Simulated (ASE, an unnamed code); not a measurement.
# AlH2PbO2F3(011) slab (72 atoms): geometry optimisation

How does AlH2PbO2F3(011) slab (72 atoms) relax, and what do bonds, charges and levels look like afterwards?

Method: Kohn-Sham DFT, RPBE, PAW (set soft_2), plane waves, in the unnamed code.

Most raw output is cut from this account.

### 1. The structure

The cell holds 72 atoms: 8 Al, 16 H, 8 Pb, 16 O and 24 F. Cell: a = 10.114 Å, b = 10.354 Å, c = 21.324 Å, α = 90.0°, β = 90.0°, γ = 100.1°. It derives from AlH2PbO2F3 (P-1, COD entry). P-1 (COD entry) AlH2PbO2F3 (cell 5.057, 6.27, 6.821, 104.5, 90.68, 107.7), (011) slab of 2 repeat layers, 2 x 1 surface cells, 14 Å of vacuum; atoms within 2.31 Å of the bottom held; not relaxed, displaced by a Gaussian of 0.02 Å; bonds to H set to neutron lengths (C-H 1.089, N-H 1.015, O-H 0.983, B-H 1.19 Å) where the listed ones are shorter. Vacuum lies along c.

Limits known from the start: The levels lack spin–orbit coupling, which is large for the heavy elements here.

### 2. Single point at the start

A single point comes first, to see the forces before anything moves.

input.yaml reads:

```yaml
crystal:
  lattice:
    - [10.114, 0.0, 0.0]
    - [-1.82429, 10.19163, 0.0]
    - [0.0, 0.0, 21.32372]
  atoms:
    - { symbol: Al, position: [0.36789, 0.71661, 0.41047] }
    - { symbol: Al, position: [0.05625, 0.24714, 0.35965] }
    - { symbol: H, position: [0.05416, 0.61303, 0.44039] }
    - { symbol: H, position: [0.36938, 0.34807, 0.32745] }
    - { symbol: H, position: [0.09883, 0.85191, 0.38091] }
    - { symbol: H, position: [0.32384, 0.11002, 0.38903] }
    - { symbol: Pb, position: [0.00806, 0.01674, 0.47512] }
    - { symbol: Pb, position: [0.30635, 0.39748, 0.47499] }
[... 60 atom lines left out ...]
    - { symbol: F, position: [0.6084, 0.04181, 0.60825] }
    - { symbol: F, position: [0.60136, 0.82062, 0.52256] }
    - { symbol: F, position: [0.78851, 0.0844, 0.51893] }
    - { symbol: F, position: [0.92253, 0.77515, 0.61344] }
kpoints:
  mp_grid: { grid: [2, 1, 1] }
hamiltonian:
  xc: rpbe
scf:
  occupations: { method: gaussian, width: 0.05 }
output:
  forces: true
```

Run with:

```bash
$ dft run input.yaml --threads 4 --pin off --max-ram 8192MiB --backend cpu --events-out ev --progress --plain --runs-dir out
```

Run time: 46 s. Hardware: 4 threads of Arm Neoverse V2, shared host; peak memory 5.4 GiB; 3 min of CPU time.

The run gave:

- free energy: -128536.7320 eV
- free energy per atom: -1785.2324 eV/atom
- SCF cycles: 27
- r.m.s. force component: 1.039 eV/Å
- longest force: 3.712 eV/Å
- Fermi energy: -1.542 eV

The r.m.s. force component of 1.0 eV/Å sets the starting point.

Length of the force by element:

| element | coordination | atoms | mean length of the force (eV/Å) | spread | least | most |
| --- | --- | --- | --- | --- | --- | --- |
| Al | all | 8 | 2.54 | 0.270 | 2.23 | 2.94 |
| F | all | 24 | 1.11 | 0.519 | 0.364 | 2.52 |
| H | all | 16 | 1.16 | 0.694 | 0.176 | 2.71 |
| O | all | 16 | 2.01 | 0.765 | 0.661 | 3.71 |
| Pb | all | 8 | 2.12 | 0.828 | 1.10 | 3.21 |

### 3. Relaxation

The atoms are relaxed in the fixed cell, aiming at the force tolerance of the input.

input.yaml, as its differences from that of step 2:

```diff
@@ -15 +15,6 @@
   forces: true
+relax:
+  f_tol: 0.05
+  max_steps: 60
+  constraints:
+    - { sites: [0, 1, 3, 4, 5, 10, 11, 12, 13, 14, 15, 16, 17, 36, 37, 39, 40, 41, 46, 47, 48, 49, 50, 51, 52, 53], fix: xyz }
```

Wall time 5.1 min (4 threads); peak memory 5.5 GiB; 20 min of CPU time.

Relaxation path:

| step | energy less that of the first step (eV) | largest force component, free atoms (eV/Å) |
| --- | --- | --- |
| 1 | 0.0000 | 3.1402 |
| 2 | -3.8019 | 1.7397 |
| 3 | -5.2520 | 0.8211 |
| 4 | -5.6594 | 0.4351 |
| 5 | -5.8580 | 0.2509 |
| 6 | -5.9162 | 0.1516 |
| 7 | -5.9401 | 0.0710 |
| 8 | -5.9298 | 0.1496 |
| 9 | -5.9445 | 0.0954 |
| 10 | -5.9494 | 0.0401 |

Relaxation step 8 was tried and not accepted.

The atoms that moved most (Å):

| atom | dx | dy | dz | length |
| --- | --- | --- | --- | --- |
| O64 | -0.498 | 0.522 | -0.126 | 0.733 |
| O28 | -0.528 | 0.482 | -0.110 | 0.723 |
| H57 | -0.320 | 0.121 | 0.581 | 0.675 |
| H21 | -0.302 | 0.051 | 0.534 | 0.615 |
| O27 | -0.385 | 0.104 | 0.418 | 0.578 |
| O63 | -0.348 | 0.075 | 0.389 | 0.527 |
| F70 | -0.049 | 0.066 | 0.490 | 0.496 |
| F33 | -0.328 | 0.021 | 0.335 | 0.470 |

The relaxation changed the energy by -82.6 meV/atom, and atoms moved by 0.30 Å r.m.s., 0.73 Å at most.

### 4. Structure statistics after relaxation

Normalised to the volume that the atoms fill. Pair distribution functions g(r), in bins of 0.2 Å:

| r (Å) | total | F-F | F-H | F-O | F-Al | F-Pb | H-H |
| --- | --- | --- | --- | --- | --- | --- | --- |
| 0.90 | 2.00 | 0.00 | 0.00 | 0.00 | 0.00 | 0.00 | 0.00 |
| 1.10 | 0.13 | 0.00 | 0.00 | 0.00 | 0.00 | 0.00 | 0.00 |
| 1.30 | 0.00 | 0.00 | 0.00 | 0.00 | 0.00 | 0.00 | 0.00 |
| 1.50 | 0.00 | 0.00 | 0.00 | 0.00 | 0.00 | 0.00 | 0.00 |
| 1.70 | 1.06 | 0.00 | 4.63 | 0.00 | 5.10 | 0.00 | 0.00 |
| 1.90 | 1.40 | 0.00 | 0.59 | 0.00 | 9.12 | 0.00 | 0.00 |
| 2.10 | 0.20 | 0.00 | 0.00 | 0.00 | 0.00 | 0.00 | 0.00 |
| 2.30 | 0.22 | 0.00 | 0.00 | 0.00 | 0.00 | 0.70 | 0.00 |
| 2.50 | 1.15 | 2.50 | 0.00 | 1.23 | 0.00 | 2.47 | 0.00 |
| 2.70 | 1.76 | 2.25 | 0.90 | 5.29 | 0.00 | 1.89 | 1.56 |
| 2.90 | 1.41 | 1.27 | 2.80 | 0.85 | 0.00 | 1.42 | 2.17 |
| 3.10 | 0.99 | 0.82 | 1.76 | 0.69 | 0.00 | 1.90 | 0.91 |
| 3.30 | 1.03 | 0.36 | 1.45 | 1.00 | 0.00 | 1.44 | 0.85 |
| 3.50 | 0.76 | 0.32 | 1.31 | 0.17 | 0.32 | 0.31 | 0.49 |
| 3.70 | 0.76 | 0.76 | 0.07 | 1.56 | 0.28 | 0.72 | 0.00 |
| 3.90 | 0.78 | 1.22 | 0.25 | 0.93 | 2.14 | 0.66 | 0.37 |
| 4.10 | 1.05 | 0.64 | 0.82 | 0.29 | 1.31 | 0.93 | 1.39 |
| 4.30 | 0.69 | 0.35 | 1.53 | 0.31 | 0.22 | 0.86 | 0.95 |
| 4.50 | 0.61 | 1.34 | 0.69 | 0.20 | 0.87 | 0.40 | 0.59 |
| 4.70 | 0.55 | 0.30 | 0.31 | 0.63 | 1.88 | 0.98 | 0.00 |
| 4.90 | 0.66 | 0.88 | 0.20 | 1.46 | 1.73 | 0.91 | 0.00 |
| 5.10 | 1.14 | 1.63 | 0.60 | 1.52 | 0.69 | 1.07 | 2.06 |
| 5.30 | 0.67 | 0.56 | 1.05 | 1.06 | 0.43 | 0.42 | 0.53 |
| 5.50 | 0.82 | 0.39 | 1.54 | 1.21 | 0.13 | 0.26 | 1.47 |
| 5.70 | 0.85 | 0.91 | 1.06 | 0.70 | 1.08 | 0.36 | 1.17 |
| 5.90 | 0.87 | 0.72 | 0.97 | 0.54 | 1.37 | 0.85 | 0.77 |
| 6.10 | 0.69 | 0.46 | 0.93 | 0.37 | 0.11 | 0.84 | 0.79 |
| 6.30 | 0.62 | 0.83 | 0.32 | 0.35 | 0.70 | 0.35 | 0.74 |

### 5. Single point at the relaxed geometry

The electronic structure is read at the final geometry, in a run of its own.

input.yaml reads:

```yaml
crystal:
  lattice:
    - [10.114, 0.0, 0.0]
    - [-1.82429, 10.19163, 0.0]
    - [0.0, 0.0, 21.32372]
  atoms:
    - { symbol: Al, position: [0.36789, 0.71661, 0.41047] }
    - { symbol: Al, position: [0.05625, 0.24714, 0.35965] }
    - { symbol: H, position: [0.06021, 0.61342, 0.45333] }
    - { symbol: H, position: [0.36938, 0.34807, 0.32745] }
    [... 62 atom lines left out ...]
    - { symbol: F, position: [0.63343, 0.25189, 0.54738] }
    - { symbol: F, position: [0.55533, 0.60882, 0.59624] }
    - { symbol: F, position: [0.58294, 0.04888, 0.62435] }
    - { symbol: F, position: [0.59765, 0.82706, 0.54552] }
    - { symbol: F, position: [0.77413, 0.07209, 0.53699] }
    - { symbol: F, position: [0.89322, 0.78292, 0.6225] }
kpoints:
  mp_grid: { grid: [2, 1, 1] }
hamiltonian:
  xc: rpbe
scf:
  occupations: { method: gaussian, width: 0.05 }
output:
  forces: true
  populations: true
  dos:
    method: { smearing: { sigma: 0.08 } }
    de: 0.1
    projected: { site_lists: { Al: [Al], F: [F], H: [H], O: [O], Pb: [Pb] } }
  eigenvalues: true
  write_density: true
  write_potential: true
  volumetric_format: npy
```

Run time: 65 s. Hardware: 4 threads; peak memory 5.5 GiB.

The program notes that the exchange-correlation potential is rough where the density is thin.

Numbers from this run:

* free energy: -128542.6814 eV
* free energy per atom: -1785.3150 eV/atom
* SCF cycles: 27
* r.m.s. force component: 0.5285 eV/Å
* longest force: 3.005 eV/Å
* Fermi energy: -2.233 eV
* levels partly filled by over 2 per cent: 6
* spilling of the projection: 0.005316

Length of the force by element:

| element | coordination | atoms | mean length of the force (eV/Å) | spread | least | most |
| --- | --- | --- | --- | --- | --- | --- |
| Al | all | 8 | 1.09 | 1.20 | 0.0282 | 3.01 |
| F | all | 24 | 0.508 | 0.556 | 0.0071 | 1.53 |
| H | all | 16 | 0.380 | 0.597 | 0.0025 | 1.79 |
| O | all | 16 | 0.518 | 0.915 | 0.0041 | 2.73 |
| Pb | all | 8 | 0.0193 | 0.0084 | 0.005 | 0.0312 |

Löwdin charges by element (they lack the spilled electrons, 0.031 e an atom on average):

| element | coordination | atoms | mean charge (e) | spread | least | most |
| --- | --- | --- | --- | --- | --- | --- |
| Al | all | 8 | 1.36 | 0.041 | 1.31 | 1.41 |
| F | all | 24 | -0.518 | 0.0334 | -0.565 | -0.423 |
| H | all | 16 | 0.362 | 0.0833 | 0.141 | 0.410 |
| O | all | 16 | -0.714 | 0.0264 | -0.734 | -0.648 |
| Pb | all | 8 | 1.18 | 0.069 | 1.06 | 1.23 |

States in the cell by windows of 1 eV, zero at the Fermi level; the larger projections on atomic orbitals stand beside the total:

| from (eV) | to (eV) | total | F p | O p | Pb p | Pb s |
| --- | --- | --- | --- | --- | --- | --- |
| -14 | -8 | 0.0 | 0.0 | 0.0 | 0.0 | 0.0 |
| -8 | -7 | 12.0 | 1.8 | 4.2 | 0.1 | 4.1 |
| -7 | -6 | 18.0 | 3.9 | 6.4 | 0.1 | 4.5 |
| -6 | -5 | 21.9 | 8.4 | 7.6 | 0.4 | 1.4 |
| -5 | -4 | 28.5 | 20.3 | 3.9 | 0.8 | 0.6 |
| -4 | -3 | 48.4 | 36.2 | 7.7 | 1.5 | 0.5 |
| -3 | -2 | 53.5 | 35.2 | 14.1 | 1.2 | 0.9 |
| -2 | -1 | 42.5 | 17.9 | 21.0 | 1.3 | 1.2 |
| -1 | 0 | 31.3 | 11.8 | 14.9 | 1.2 | 1.4 |
| 0 | 1 | 3.9 | 0.7 | 1.4 | 0.1 | 0.1 |
| 1 | 3 | 0.0 | 0.0 | 0.0 | 0.0 | 0.0 |
| 3 | 4 | 11.7 | 0.6 | 0.5 | 6.5 | 0.1 |
| 4 | 5 | 11.0 | 0.4 | 0.7 | 8.2 | 0.1 |

The curve was stored every 0.10 eV, coarse against its broadening of 0.08 eV, so these counts are rough.

Between -23 and -14 eV lie 160 more states.

The levels nearest the highest filled one (over half full), pooled over k-points and spins:

| level less the highest filled one (eV) | occupation |
| --- | --- |
| -0.132 | 2 |
| -0.0502 | 1.93 |
| -0.021 | 1.66 |
| -0.0205 | 1.65 |
| -0.0061 | 1.41 |
| 0 | 1.28 |
| 0.0821 | 0.05 |
| 0.0944 | 0.021 |
| 0.323 | 0 |
| 3.34 | 0 |
| 3.35 | 0 |
| 3.47 | 0 |

Planar average of the electrostatic potential energy along the normal, with the Fermi level as zero, after a running mean with a triangular window 4 Å wide at its base:

| height (Å) | potential energy (eV) |
| --- | --- |
| 0.0 | 6.14 |
| 0.6 | 6.23 |
| 1.2 | 6.32 |
| 1.8 | 6.41 |
| 2.4 | 6.50 |
| 3.0 | 6.59 |
| 3.7 | 6.70 |
| 4.3 | 6.78 |
| 4.9 | 6.81 |
| 5.5 | 6.57 |
| 6.1 | 5.88 |
| 6.7 | 4.59 |
| 7.3 | 2.97 |
| 7.8 | 1.37 |
| 8.4 | 0.01 |
| 9.0 | -0.92 |
| 9.6 | -1.47 |
| 10.2 | -1.53 |
| 11.0 | -1.16 |
| 11.6 | -0.85 |
| 12.1 | -0.93 |
| 12.7 | -1.34 |
| 13.3 | -1.69 |
| 13.9 | -1.30 |
| 14.5 | 0.06 |
| 15.1 | 1.99 |
| 15.7 | 3.75 |
| 16.3 | 4.88 |
| 16.9 | 5.37 |
| 17.5 | 5.53 |
| 18.2 | 5.66 |
| 18.8 | 5.75 |
| 19.4 | 5.84 |
| 20.0 | 5.93 |
| 20.6 | 6.02 |
| 21.2 | 6.11 |

Electrostatic potential energy in the cb plane at fractional x = 0.381, with atoms of Al and H and F and Pb and O within 0.2 Å of it. With pseudopotentials it is smooth inside the atoms' cores, unlike the true potential.

Ten even steps from '0' (-35 eV) to '9' (6 eV), each cell a mean:
```
99999999999999987667889999998899999999999999
99999999999999988778899999999899999999999999
99999999999999988888899999999999999999999999
99999999999998888852489998658999999999999999
99999999999986567720068884003899999999999999
99999999999854545752366674003899999999999999
99999999998756754788754457558999999999999999
99999999931355545788644457899999999999999999
99999999700066567888764568899999999999999999
99999999831488888888877778888888899999999999
99999999999999988888888778887677889999999999
99999999999999988777888888751014788999999999
99999999999999886323688998600000588999999999
99999999988999874001578998500200488999999999
99999998746899875212688888720001688999999999
99999998503889887656788413764336789999999999
99999998767899988888887000588778899999999999
99999999888899999888998302788889999999999999
99999999999999999999999888889999999999999999
99999999999878899999999988889999999999999999
99999999998413789999999998887789999999999999
99999999998201688888999999872279999999999999
99999999999645888778899999872379999999999999
99999999999999887667889999987789999999999999
```
Columns run along c (16.0 Å, from fractional 0.17 to 0.92 of the cell; values clipped at the 3rd and 97th percentile), rows up along b (10.4 Å). Atoms in or near the plane, at fractional coordinates: Al at (0.41, 0.72), H at (0.33, 0.35), F at (0.34, 0.64), Pb at (0.67, 0.44), O at (0.58, 0.30), F at (0.62, 0.78).

Valence density in the cb plane at fractional x = 0.381, with atoms of Al and H and F and Pb and O within 0.2 Å of it. It is the smooth field of the valence electrons, not physical close to the nuclei.

Values in units of 1e0 e/Å³, 13 rows by 16 columns, each cell a mean:
```
0.0 0.0 0.0 0.0 0.0 0.1 0.2 0.1 0.0 0.0 0.1 0.0 0.0 0.0 0.0 0.0
0.0 0.0 0.0 0.0 0.1 0.1 0.4 0.7 0.1 0.3 0.2 0.0 0.0 0.0 0.0 0.0
0.0 0.0 0.0 0.0 0.2 0.2 1.5 2.8 0.2 4.6 2.2 0.0 0.0 0.0 0.0 0.0
0.0 0.0 0.0 0.5 0.3 0.1 0.4 0.6 0.2 1.7 0.8 0.0 0.0 0.0 0.0 0.0
0.0 0.0 0.1 5.5 2.1 0.2 0.3 0.2 0.3 0.2 0.0 0.0 0.0 0.0 0.0 0.0
0.0 0.0 0.0 1.1 0.5 0.1 0.3 0.2 0.6 0.3 0.2 0.1 0.0 0.0 0.0 0.0
0.0 0.0 0.0 0.0 0.0 0.1 0.5 0.2 0.2 0.3 3.0 1.3 0.1 0.0 0.0 0.0
0.0 0.0 0.0 0.1 0.0 0.1 1.2 0.5 0.2 0.4 5.2 2.1 0.1 0.0 0.0 0.0
0.0 0.0 0.1 0.5 0.1 0.1 0.3 0.2 2.3 1.8 0.6 0.3 0.0 0.0 0.0 0.0
0.0 0.0 0.0 0.1 0.1 0.0 0.0 0.1 1.9 1.5 0.1 0.0 0.0 0.0 0.0 0.0
0.0 0.0 0.0 0.1 0.5 0.1 0.0 0.0 0.1 0.1 0.1 0.0 0.0 0.0 0.0 0.0
0.0 0.0 0.0 0.2 3.1 0.5 0.1 0.1 0.1 0.2 1.5 0.3 0.0 0.0 0.0 0.0
0.0 0.0 0.0 0.1 0.7 0.2 0.2 0.1 0.1 0.1 1.1 0.2 0.0 0.0 0.0 0.0
```
Columns run along c (16.0 Å, from fractional 0.17 to 0.92 of the cell), rows up along b (10.4 Å). Atoms in or near the plane, at fractional coordinates: Al at (0.41, 0.72), H at (0.33, 0.35), F at (0.34, 0.64), Pb at (0.67, 0.44), O at (0.58, 0.30), F at (0.62, 0.78).

Mean Löwdin charges: Al +1.36, F -0.52, H +0.36, O -0.71, Pb +1.18 e (they miss 0.53 % of the electrons, so they add up to more than the cell's charge). The potential slopes across the vacuum by 0.15 eV/Å: the slab bears a dipole, and with periodic images along the normal there is no flat vacuum level to read.

A closer look about Al38, one of the 8 Al atoms: 10 atoms, nearest first, numbered in the order of the input, with positions taken from that point.

| atom | x | y | z | distance (Å) | Löwdin charge (e) | Fx | Fy | Fz (eV/Å) |
| --- | --- | --- | --- | --- | --- | --- | --- | --- |
| Al38 | 0.00 | 0.00 | 0.00 | 0.00 | 1.38 | -0.56 | -0.58 | 2.90 |
| F52 | 1.28 | 1.19 | -0.41 | 1.79 | -0.43 | -0.15 | -0.49 | -1.12 |
| F54 | -0.48 | 0.80 | 1.54 | 1.80 | -0.53 | -0.03 | 0.31 | -0.60 |
| F50 | 1.27 | -1.01 | 0.81 | 1.81 | -0.52 | -0.10 | -0.02 | -0.57 |
| O12 | -1.18 | -1.47 | 0.36 | 1.92 | -0.68 | 0.72 | 1.11 | -0.83 |
| H4 | -2.10 | 0.99 | -0.70 | 2.43 | 0.14 | -0.24 | -0.14 | 0.20 |
| H6 | -2.13 | -1.44 | 0.62 | 2.64 | 0.40 | -0.03 | 0.42 | -0.65 |
| H40 | 2.96 | 1.03 | -0.67 | 3.20 | 0.14 | -0.21 | -0.13 | 0.12 |
| H42 | 2.93 | -1.42 | 0.60 | 3.31 | 0.40 | -1.15 | 0.43 | -0.31 |
| Pb43 | -0.18 | -2.43 | 2.36 | 3.39 | 1.23 | 0.01 | -0.02 | 0.01 |

### 6. Summary of results

* energy change in the relaxation: -82.63 meV/atom
* r.m.s. displacement: 0.296 Å
* largest displacement: 0.733 Å
* free energy per atom: -1785.3150 eV/atom
* r.m.s. force component: 0.5285 eV/Å
* wall time of the 3 DFT runs: 6.9 min

**Reading.** Relaxation lowers the energy by 82.6 meV/atom and moves atoms by 0.30 Å r.m.s.; the r.m.s. force component goes from 1.0 to 0.53 eV/Å, held atoms included. From the first step to the last the energy fell by 5.949 eV, and the largest move was 0.73 Å (O64, with 1 other atom within 2 % of it). 6 levels are partly filled by over 2 % (on the run's k-points), and the list of levels jumps by 3.0 eV between +0.32 and +3.34 eV: the Fermi level sits among few, sparse states, as at a band edge, among defect levels or in a metal whose levels bunch into shells on a coarse mesh.

**Limits.** The slab bears a dipole and has periodic images along its normal, so a spurious field crosses the vacuum. 26 atoms were held in place, and force statistics include the forces on them.

[Logs are printed without paths, hosts, clocks, repeated set-up lines and the standing remarks that a program may print on its own settings, such as how far it seeks lower states.]

[Hosts, paths, dates, database ids (printed as entryN), source tags and the programs' standing remarks are cut or masked in the printed files.]
